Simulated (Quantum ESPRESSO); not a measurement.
Consider AgClO4 (I-42m).

```xyz
6
Lattice="-2.4880 2.4880 3.3730 2.4880 -2.4880 3.3730 2.4880 2.4880 -3.3730" Properties=species:S:1:pos:R:3 pbc="T T T"
Ag    0.0000    0.0000    3.3730
Cl    0.0000    0.0000    0.0000
O     1.6655   -1.6655    2.5237
O     1.6655    1.6655    4.2223
O    -1.6655    1.6655    2.5237
O     0.8225    0.8225    0.8493
```

Absorber: atom 3, with 1 Cl at 1.44 Å (terminal, site symmetry m). Method: Quantum ESPRESSO XSpectra, PBEsol, full core hole (charged cell), 12-atom cell with 5.0 Å between holes, 5×5×4 k points, dipole transitions, Lorentzian half width 0.3 eV up to 4 eV, rising linearly to 2.5 eV at 25 eV (counted from xe0, 0.9 eV below the zero used here).

Where do the maxima of the O K edge fall?

Main maxima up to 24 eV above the zero (height): 1.0 eV (4.25), 1.9 eV (2.70), 3.0 eV (3.30), 7.4 eV (0.72), 11.7 eV (0.85) and 20.4 eV (0.69). A K edge sees empty p states on the absorber. The total-energy difference plus the lowest empty eigenvalue puts the zero at 538.78 eV. One term is added: -8.91 eV, since the hole is spin-paired here and a spin-polarised one costs that much less in the free atom (computed apart). The photon energy is then 529.87 eV. The functional and the charged cell's background leave an error in such absolute values: in the free atom PBEsol prices this hole 2.1 eV below PBE (computed apart), and PBE is itself good to a few eV.

The O K spectrum (energy from the lowest empty level; intensity scaled to a mean of 1 over the first 20 eV; the points at xe0, where the cut of filled states can leave a spike, are interpolated; polarised curves are means over the symmetry-equivalent atoms):

```tsv
E (eV)	isotropic	ε ⊥ c	ε ∥ c
-2.0	0.09	0.08	0.09
-1.0	0.18	0.17	0.19
0.0	0.65	0.61	0.75
1.0	4.23	4.09	4.53
2.0	2.63	2.44	3.00
3.0	3.30	3.72	2.47
4.0	0.90	0.93	0.83
5.0	0.63	0.63	0.62
6.0	0.61	0.63	0.57
7.0	0.72	0.68	0.80
8.0	0.69	0.62	0.83
9.0	0.61	0.63	0.57
10.0	0.71	0.79	0.56
11.0	0.82	0.91	0.65
12.0	0.84	0.90	0.72
13.0	0.73	0.75	0.70
14.0	0.63	0.63	0.63
15.0	0.58	0.56	0.60
16.0	0.56	0.55	0.58
17.0	0.59	0.58	0.60
18.0	0.63	0.62	0.65
19.0	0.67	0.66	0.69
20.0	0.69	0.67	0.72
21.0	0.69	0.67	0.73
22.0	0.67	0.65	0.71
23.0	0.64	0.62	0.68
24.0	0.61	0.60	0.64
25.0	0.58	0.57	0.60
26.0	0.56	0.56	0.57
27.0	0.55	0.55	0.54
28.0	0.54	0.55	0.53
29.0	0.54	0.54	0.52
30.0	0.53	0.54	0.52
31.0	0.53	0.53	0.51
32.0	0.53	0.54	0.51
```

The holes are only 5.0 Å apart, so the shape is probably not converged with cell size; no larger cell was run here. The structure is a published determination, not relaxed.

Measured cost of this study's runs, whether or not they are used above (PBEsol, AgClO4), on shared hosts:

| program | run | atoms | k-mesh | cutoff | core hole | hardware | runs | wall time |
| --- | --- | --- | --- | --- | --- | --- | --- | --- |
| Quantum ESPRESSO's pw.x | SCF | 6 | 8×8×8 | 50 Ry | – | 4 MPI ranks of Arm Neoverse V2 | 1 | 1.8 min |
| Quantum ESPRESSO's xspectra.x | absorption spectrum | 6 | 6×6×6 | 50 Ry | – | 4 MPI ranks of Arm Neoverse V2 | 1 | 1.9 min |
| Quantum ESPRESSO's xspectra.x | a stored spectrum broadened anew | 6 | 6×6×6 | 50 Ry | – | 1 thread of Arm Neoverse V2 | 1 | 5.5 s |
| Quantum ESPRESSO's pw.x | SCF | 12 | 4×4×3 | 50 Ry | – | 4 MPI ranks of Arm Neoverse V2 | 1 | 59 s |
| Quantum ESPRESSO's ld1.x | pseudopotential | 12 | – | – | FCH | 1 thread of Arm Neoverse V2 | 1 | 0.6 s |
| Quantum ESPRESSO's pw.x | SCF | 12 | 4×4×3 | 50 Ry | FCH | 4 MPI ranks of Arm Neoverse V2 | 1 | 68 s |
| Quantum ESPRESSO's xspectra.x | absorption spectrum | 12 | 5×5×4 | 50 Ry | FCH | 4 MPI ranks of Arm Neoverse V2 | 1 | 2 min |
| Quantum ESPRESSO's xspectra.x | a stored spectrum broadened anew | 12 | 5×5×4 | 50 Ry | FCH | 1 thread of Arm Neoverse V2 | 1 | 3 s |
| Quantum ESPRESSO's xspectra.x | absorption spectrum (altered settings) | 12 | 5×5×4 | 50 Ry | FCH | 4 MPI ranks of Arm Neoverse V2 | 2 | 82 s to 2 min each |
| Quantum ESPRESSO's pw.x | SCF | 6 | 5×5×5 | 50 Ry | – | 4 MPI ranks of Arm Neoverse V2 | 1 | 20 s |
| Quantum ESPRESSO's pw.x | SCF | 6 | 5×5×5 | 50 Ry | FCH | 4 MPI ranks of Arm Neoverse V2 | 1 | 31 s |
| Quantum ESPRESSO's xspectra.x | absorption spectrum | 6 | 6×6×6 | 50 Ry | FCH | 4 MPI ranks of Arm Neoverse V2 | 1 | 1.7 min |

Each time is that of one step. Some steps read the files of earlier runs, which need not all be listed here.

[Banner, clock and machine lines of the logs are left out without a mark of their own.]

[Logs are printed without paths, hosts, clocks, repeated set-up lines and the standing remarks that a program may print on its own settings, such as how far it seeks lower states.]

[Hosts, paths, dates, database ids (printed as entryN), source tags and the programs' standing remarks are cut or masked in the printed files.]

[Lists of maxima count a maximum above −3 eV only where it reaches 4 % of the highest in the window and stands out from its surroundings by 2 % of it (1.5 % where it reaches 55 %); shoulders and weaker maxima are passed over, and of the rest the first, up to two pre-edge ones and the few strongest are named.]

[This study's Quantum ESPRESSO runs used version 7.5.]
